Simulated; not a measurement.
# WSO (model structure): convergence and level of theory in optics

How far do the settings move the optical read-outs of WSO (model structure)? The cell was made here by substitution or stacking, whether or not such a phase is known.

Program: an electronic-structure code. Level of theory: DFT, PBE, plane-wave PAW, default files, scalar-relativistic, independent-particle optical response without local fields. Results are calculated unless marked as measured.

In doubt: masses and optical values from hybrid runs of this build are listed as unsure, which bears on optical spectra.

### 1. Set-up

The cell holds 3 atoms: 1 W, 1 S and 1 O. Its edges and angles: a = 2.880 Å, b = 2.880 Å, c = 29.460 Å, α = 90.0°, β = 90.0°, γ = 120.0°. The S of the upper face replaced by O in a single layer of WS2. Vacuum lies along c. The height across the vacuum is the one that the program set for its solve, not the one typed.

Structure file:

```cif
data_structure
_symmetry_space_group_name_H-M 'P 1'
_symmetry_Int_Tables_number 1
_cell_length_a 2.8800
_cell_length_b 2.8800
_cell_length_c 29.4603
_cell_angle_alpha 90.000
_cell_angle_beta 90.000
_cell_angle_gamma 120.000
_cell_volume 211.61
loop_
_atom_site_label
_atom_site_type_symbol
_atom_site_fract_x
_atom_site_fract_y
_atom_site_fract_z
_atom_site_occupancy
W1 W 0.00000 0.00000 0.32459 1
S2 S 0.33333 0.66667 0.27656 1
O3 O 0.33333 0.66667 0.37262 1
```

### 2. Relaxation

The structure was built or cut out here, so it is relaxed before any spectrum is computed.

This step: DFT, PBE, plane-wave PAW, default files, scalar-relativistic, relaxation.

Contents of input.yaml:

```yaml
crystal:
  lattice:
    - [2.87995161, 0.0, 0.0]
    - [-1.43997581, 2.49411125, 0.0]
    - [0.0, 0.0, 19.125]
  atoms:
    - { symbol: W, position: [0.0, 0.0, 0.5] }
    - { symbol: S, position: [0.33333333, 0.66666667, 0.42600938] }
    - { symbol: O, position: [0.33333333, 0.66666667, 0.57399062] }
  periodic: [true, true, false]
kpoints:
  mp_grid: { grid: [11, 11, 1] }
scf:
  occupations: { method: fermi_dirac, width: 0.05 }
hamiltonian:
  xc: pbe
  pseudopotentials: { kind: paw }
output:
  forces: true
  stress: true
relax:
  f_tol: 0.02
  max_steps: 50
  cell: {}
```

Command:

```sh
dft run input.yaml --threads 4 --pin off --max-ram 8192MiB --backend cpu --events-out ev --progress --plain --runs-dir out
```

Numbers of over 12 decimals in the logs are rounded to 6 here.

Output:

```text
[...]
F+E_penalty+E_count = -11855.67716299 eV   max|allowed force component| = 6.517e-4 eV/Å   (the final SCF, on the basis selected at the relaxed cell)
  cell:  # Å, volume = 230.4098 Å³
    - [3.005154, 3.0122490580903933e-9, 0]
    - [-1.502577, 2.602539488284, 0]
    - [0, 0, 29.46028243]
  atoms:
    - { symbol: W, position: [2.6680775051122654e-17, 5.336155050885926e-17, 0.329897] }
    - { symbol: S, position: [0.333333, 0.666667, 0.274403] }
    - { symbol: O, position: [0.333333, 0.666667, 0.369469] }
[key lines of the parts left out:]
SCF converged after 7 iterations
Free energy (F): -11855.677163 eV
Fermi energy:    -4.829246 eV
P = ½ c Tr σ = 0.0174 N/m
```

Run time: 15 s. Hardware: 4 threads of Arm Neoverse V2, shared host; peak memory 0.5 GiB.

With the open boundary the program solves in a cell lengthened to 29.5 Å along the normal; volumes below are of that cell.

Step by step:

| step | energy less that of the first step (eV) | largest force component (eV/Å) | volume (Å³) |
| --- | --- | --- | --- |
| 1 | 0.0000 | 11.2217 | 211.61 |
| 2 | -1.4682 | 1.6129 | 232.78 |
| 3 | -1.5333 | 0.1429 | 229.39 |
| 4 | -1.5337 | 0.0105 | 230.17 |
| 5 | -1.5338 | 0.0064 | 230.00 |
| 6* | -1.5455 | 0.0072 | 230.00 |
| 7 | -1.5454 | 0.0006 | 230.41 |
| 8* | -1.5456 | 0.0007 | 230.41 |

Relaxation steps marked * repeat the geometry before them on a plane-wave basis chosen anew for their cell, so energy and pressure can jump there.

Forces are held to the 6 operations that the run works with; a distortion that breaks them can't arise in this run.

| cell as run | before | after | change |
| --- | --- | --- | --- |
| a (Å) | 2.880 | 3.005 | +4.3 % |
| b (Å) | 2.880 | 3.005 | +4.3 % |

The atoms that moved most (Å, along periodic axes as changes of fractional coordinates times the final cell, across vacuum about the mean position):

| atom | dx | dy | dz | length |
| --- | --- | --- | --- | --- |
| W1 | 0.000 | 0.000 | 0.156 | 0.156 |
| O3 | 0.000 | 0.000 | -0.093 | 0.093 |
| S2 | 0.000 | 0.000 | -0.063 | 0.063 |

Final coordinates:

```cif
data_structure
_symmetry_space_group_name_H-M 'P 1'
_symmetry_Int_Tables_number 1
_cell_length_a 3.0052
_cell_length_b 3.0052
_cell_length_c 29.4603
_cell_angle_alpha 90.000
_cell_angle_beta 90.000
_cell_angle_gamma 120.000
_cell_volume 230.41
loop_
_atom_site_label
_atom_site_type_symbol
_atom_site_fract_x
_atom_site_fract_y
_atom_site_fract_z
_atom_site_occupancy
W1 W 0.00000 0.00000 0.32990 1
S2 S 0.33333 0.66667 0.27440 1
O3 O 0.33333 0.66667 0.36947 1
```

The relaxation ends with a largest force component of 6.5e-4 eV/Å.

### 3. Spectrum

With the density converged, the vertical transitions are summed over the zone.

This step: DFT, PBE, plane-wave PAW, default files, scalar-relativistic, independent-particle optical response without local fields.

Contents of input.yaml:

```yaml
crystal:
  lattice:
    - [3.00515375, 3.0e-09, 0.0]
    - [-1.5025768776, 2.6025394883, 0.0]
    - [0.0, 0.0, 29.46028243]
  atoms:
    - { symbol: W, position: [0.0, 0.0, 0.3298968388] }
    - { symbol: S, position: [0.3333333333, 0.6666666667, 0.2744031365] }
    - { symbol: O, position: [0.3333333333, 0.6666666667, 0.3694686933] }
  periodic: [true, true, false]
kpoints:
  mp_grid: { grid: [10, 10, 1] }
scf:
  occupations: { method: fixed }
hamiltonian:
  xc: pbe
  pseudopotentials: { kind: paw }
output:
  optics:
    e_range: [0, 10]
    de: 0.05
    sigma: 0.1
    nscf_kmesh: { grid: [18, 18, 1] }
    bands: { spectra_wanted_up_to: 10 }
```

Output:

```text
[...]
Crystal: 3 atoms, lattice volume = 230.410 Å³
Basis set: ecut = 420 eV, 4359 PW (Γ)
Bands: 17, of which v1, the nominal top of the filled ones, is band 13 counted from 1 (12 counted from 0)
[...]
k-points: 14 of 100 (time reversal used)
[...]
SCF 1 converged in 13 iterations: F = -11855.677218 eV  dr2 = 6.89e-12
[...]
SCF converged after 13 iterations
Free energy (F): -11855.677218 eV
[...]
Fermi energy:    -5.614699 eV
[...]
(head of the table of spectra)
# eps_inf(xx yy zz) = 3.326182 3.326182 2.126382
# eps_inf_bands = all
# eps_inf_summed_bands(xx yy zz) = 3.288373 3.288373 2.075669
# eps_inf_completed(xx yy zz) = 3.326182 3.326182 2.126382
# k_sum = mesh_cells
# eps2_relative_error = 0.0008
# eps_inf_relative_error = 0.0040
# f_sum_n_eff(xx yy zz) = 17.220987 17.220987 16.374155 of n_electrons = 26.000000
# f_sum_n_eff_momentum_only(xx yy zz) = 16.743421 16.743421 16.088114
# n_bands = 34
# n_bands_set_by = photon_energy
# valid_up_to_ev = 14.660883
# evaluated_top_ev = 91.300000
# all_electron_strengths = true
# band_completion = completed
# lanczos_steps = 10
# wanted_up_to_ev = 10.000000
# change_inside_cells = 0.0006 (estimated)
```

Elapsed: 29 s, on 4 threads; peak memory 0.98 GiB.

This step gave:

* static polarisability along x: 5.453 Å
* onset (0.5 % absorbance, or the direct gap if higher): 2.328 eV
* strongest absorbance peak: 4.955 eV
* peak absorbance: 27.91 %
* least direct gap on the mesh: 2.328 eV
* bands summed: 34
* spectra valid up to: 14.66 eV
* program's estimate of the k-sum error in Im epsilon: 0.08 %
* electrons in the f-sum: 17.22

The absorbance of the free sheet, E ∥ x or y has structure finer than the step of the table below, so its rows give means over 0.25 eV, whole bins alone (the curve runs from 0 to 10 eV). Peaks (eV: height): 3.300: 16.1, 4.200: 18.1, 4.950: 27.9, 8.550: 17.6.

Table of absorbance of the free sheet, E ∥ x or y by photon energy; means over each step:

| photon energy (eV) | absorbance of the free sheet, E ∥ x or y (%) |
| --- | --- |
| 1.75 | 0 |
| 2.00 | 0.00572 |
| 2.25 | 2.47 |
| 2.50 | 10.1 |
| 2.75 | 12.0 |
| 3.00 | 13.0 |
| 3.25 | 15.1 |
| 3.50 | 11.9 |
| 3.75 | 8.41 |
| 4.00 | 8.62 |
| 4.25 | 15.0 |
| 4.50 | 11.6 |
| 4.75 | 17.7 |
| 5.00 | 25.3 |
| 5.25 | 16.6 |
| 5.50 | 13.9 |
| 5.75 | 14.5 |
| 6.00 | 16.2 |
| 6.25 | 13.5 |
| 6.50 | 11.7 |
| 6.75 | 10.1 |
| 7.00 | 10.1 |
| 7.25 | 12.3 |
| 7.50 | 13.9 |
| 7.75 | 13.5 |
| 8.00 | 11.6 |
| 8.25 | 14.3 |
| 8.50 | 16.6 |
| 8.75 | 13.7 |
| 9.00 | 13.3 |
| 9.25 | 10.5 |
| 9.50 | 9.10 |
| 9.75 | 9.67 |

### 4. Scissors of 0.5 eV

A scissors shift moves all empty bands up rigidly, as a cheap stand-in for the quasiparticle correction.

input.yaml: that of step 3 with these lines changed.

```diff
@@ -22,2 +22,3 @@
     sigma: 0.1
+    scissors: 0.5
     nscf_kmesh: { grid: [18, 18, 1] }
```

Output:

```text
[...]
Crystal: 3 atoms, lattice volume = 230.410 Å³
Basis set: ecut = 420 eV, 4359 PW (Γ)
Bands: 17, of which v1, the nominal top of the filled ones, is band 13 counted from 1 (12 counted from 0)
[...]
k-points: 14 of 100 (time reversal used)
[...]
SCF 1 converged in 13 iterations: F = -11855.677218 eV  dr2 = 6.89e-12
[...]
SCF converged after 13 iterations
Free energy (F): -11855.677218 eV
[...]
Fermi energy:    -5.614699 eV
[...]
(head of the table of spectra)
# eps_inf(xx yy zz) = 3.082113 3.082113 2.054800
# eps_inf_bands = all
# eps_inf_summed_bands(xx yy zz) = 3.040021 3.040021 2.000189
# eps_inf_completed(xx yy zz) = 3.082113 3.082113 2.054800
# k_sum = mesh_cells
# eps2_relative_error = 0.0008
# eps_inf_relative_error = 0.0042
# f_sum_n_eff(xx yy zz) = 16.882139 16.882139 16.059278 of n_electrons = 26.000000
# f_sum_n_eff_momentum_only(xx yy zz) = 16.382399 16.382399 15.773313
# n_bands = 32
# n_bands_set_by = photon_energy
# valid_up_to_ev = 13.741910
# evaluated_top_ev = 90.700000
# all_electron_strengths = true
# band_completion = completed
# lanczos_steps = 10
# wanted_up_to_ev = 10.000000
# change_inside_cells = 0.0006 (estimated)
```

Wall time 26 s (4 threads); peak memory 0.92 GiB; 100 s of CPU time.

Numbers from this step:

| Property | Result |
| --- | --- |
| static polarisability along x | 4.881 Å |
| onset (0.5 % absorbance, or the direct gap if higher) | 2.828 eV |
| strongest absorbance peak | 5.455 eV |
| peak absorbance | 29.71 % |
| least direct gap on the mesh | 2.828 eV |
| bands summed | 32 |
| spectra valid up to | 13.74 eV |
| electrons in the f-sum | 16.88 |

The absorbance of the free sheet has structure finer than the step of the table below, so its rows give means over 0.5 eV, whole bins alone (the curve runs from 0 to 10 eV). Peaks (eV: height): base run 3.30: 16.1, 4.20: 18.1, 4.95: 27.9, 8.55: 17.6; scissors of 0.5 eV 3.80: 18.1, 4.70: 19.8, 5.45: 29.7, 9.05: 18.4.

The runs together. Absorbance of the free sheet against photon energy; means over each step:

| photon energy (eV) | base run (%) | scissors of 0.5 eV (%) |
| --- | --- | --- |
| 1.5 | 0 | 0 |
| 2.0 | 0.135 | 0 |
| 2.5 | 9.06 | 0.165 |
| 3.0 | 13.2 | 10.6 |
| 3.5 | 12.2 | 15.0 |
| 4.0 | 10.5 | 13.6 |
| 4.5 | 12.7 | 11.6 |
| 5.0 | 22.4 | 13.9 |
| 5.5 | 14.3 | 23.9 |
| 6.0 | 15.5 | 15.4 |
| 6.5 | 11.6 | 16.5 |
| 7.0 | 10.3 | 12.3 |
| 7.5 | 13.7 | 10.9 |
| 8.0 | 12.4 | 14.5 |
| 8.5 | 15.7 | 13.1 |
| 9.0 | 12.6 | 16.5 |
| 9.5 | 9.52 | 13.2 |

The static polarisability goes from 5.45 to 4.88 Å, the least direct gap goes from 2.33 to 2.83 eV, the onset goes from 2.33 to 2.83 eV and the strongest peak goes from 4.96 to 5.45 eV, at about the same cost.

### 5. Hybrid HSE06

With a share of exact exchange the empty bands move up; the electron-hole attraction is still left out at this level.

This step: DFT, HSE06, plane-wave PAW, default files, scalar-relativistic, independent-particle optical response without local fields.

input.yaml: that of step 4 with these lines changed.

```diff
@@ -11,7 +11,8 @@
 kpoints:
-  mp_grid: { grid: [10, 10, 1] }
+  mp_grid: { grid: [6, 6, 1] }
 scf:
   occupations: { method: fixed }
+  n_extra_bands: 16
 hamiltonian:
-  xc: pbe
+  xc: hse06
   pseudopotentials: { kind: paw }
@@ -21,5 +22,4 @@
     de: 0.05
-    sigma: 0.1
-    scissors: 0.5
-    nscf_kmesh: { grid: [18, 18, 1] }
-    bands: { spectra_wanted_up_to: 10 }
+    sigma: 0.15
+    nscf_kmesh: { grid: [9, 9, 1] }
+    bands: scf
```

Output:

```text
[...]
Crystal: 3 atoms, lattice volume = 230.410 Å³
Basis set: ecut = 420 eV, 4359 PW (Γ)
Bands: 29, of which v1, the nominal top of the filled ones, is band 13 counted from 1 (12 counted from 0)
[...]
k-points: 7 of 36 (time reversal used)
[...]
SCF 3 converged in 9 iterations: F = -11856.762603 eV  dr2 = 1.79e-12
[...]
SCF 4 converged in 3 iterations: F = -11856.762603 eV  dr2 = 9.35e-12
[...]
Free energy (F): -11856.762603 eV
[...]
Fermi energy:    -6.149810 eV
[...]
(head of the table of spectra)
# eps_inf(xx yy zz) = 2.750226 2.750226 1.859142
# eps_inf_bands = summed_by_request
# eps_inf_summed_bands(xx yy zz) = 2.750226 2.750226 1.859142
# k_sum = mesh_points (a hybrid's exchange is known at the k-points alone)
# f_sum_n_eff(xx yy zz) = 17.907483 17.907483 17.060566 of n_electrons = 26.000000
# f_sum_n_eff_momentum_only(xx yy zz) = 13.658273 13.658273 13.248508
# n_bands = 29
# valid_up_to_ev = 8.238251
# loss_band_truncation_warned_of = loss_summed_bands_xx loss_summed_bands_yy loss_summed_bands_zz
# evaluated_top_ev = 93.350000
# all_electron_strengths = true
```

The job ended after 11 min (4 threads; peak memory 2.6 GiB).

Numbers from this step:

- static polarisability along x: 4.103 Å
- least direct gap on the mesh: 3.121 eV
- bands summed: 29
- spectra valid up to: 8.238 eV
- electrons in the f-sum: 17.91

The sum runs over mesh points 0.27 Å⁻¹ apart with no interpolation, so peaks are partly noise of the mesh and static values carry its error.

The runs together. Absorbance of the free sheet against photon energy; read off at these points:

| photon energy (eV) | base run (%) | hybrid HSE06 (%) |
| --- | --- | --- |
| 2.00 | 2.9e-5 | 0 |
| 2.50 | 10.6 | 0 |
| 3.00 | 12.9 | 3.99 |
| 3.30 | 16.1 | 11.4 |
| 3.50 | 11.6 | 8.72 |
| 4.00 | 7.02 | 13.3 |
| 4.20 | 18.1 | 15.0 |
| 4.50 | 11.3 | 9.15 |
| 5.00 | 27.1 | 11.0 |
| 5.50 | 13.7 | 13.2 |
| 6.00 | 16.7 | 25.5 |
| 6.50 | 11.9 | 13.7 |
| 7.00 | 10.1 | 22.3 |
| 7.50 | 13.8 | 11.4 |
| 8.00 | 11.1 | 12.2 |
| 8.50 | 16.7 | - |
| 9.00 | 13.7 | - |
| 9.50 | 8.83 | - |
| 10.00 | 9.29 | - |

The static polarisability goes from 5.45 to 4.10 Å and the least direct gap goes from 2.33 to 3.12 eV, at 23 times the base run's time. The lines are 0.15 eV wide here and 0.1 eV there, which moves peaks by itself. Part of this change is the error of a sum at mesh points without interpolation, not the method.

### 6. The ladder

Times are for 4 threads of Arm Neoverse V2, shared host. The series side by side:

| no. | run | static polarisability along x (Å) | least direct gap on the mesh (eV) | time | memory (GiB) |
| --- | --- | --- | --- | --- | --- |
| 1 | spectrum | 5.453 | 2.328 | 29 s | 0.98 |
| 2 | scissors of 0.5 eV | 4.881 | 2.828 | 26 s | 0.92 |
| 3 | hybrid HSE06 (k not converged) | 4.103 | 3.121 | 11 min | 2.6 |

### 7. Outcome

```
static polarisability along x                         : 5.45 Å
onset (0.5 % absorbance, or the direct gap if higher) : 2.33 eV
strongest absorbance peak                             : 4.96 eV
peak absorbance                                       : 27.9 %
```

In words: The static polarisability moves most in “hybrid HSE06” (-25 %, partly through the sum over k) and “scissors of 0.5 eV” (-10 %). Lines 0.1 eV wide carry a tail of absorption under the direct gap, past the threshold already at 2.20 eV. Across the runs of step 6 the static polarisability along x runs from 4.10 Å (hybrid HSE06 (k not converged)) to 5.45 Å (spectrum), while the wall time spans a factor of 25. Excitons and phonon-assisted transitions are missing, and so are local fields; PBE gaps are as a rule too small, which pulls the onset down and the polarisability up. In the base run ε includes the program's bounded estimate of what the bands above those summed add. Spin-orbit coupling is left out although heavy atoms are present. In the base run the cell is 29.5 Å high, and the in-plane polarisability is (ε − 1) times that height over 4π; a run in another cell uses its own height.

[Logs are printed without paths, hosts, clocks, repeated set-up lines and the standing remarks that a program may print on its own settings, such as how far it seeks lower states.]

[Hosts, paths, dates, database ids (printed as entryN), source tags and the programs' standing remarks are cut or masked in the printed files.]
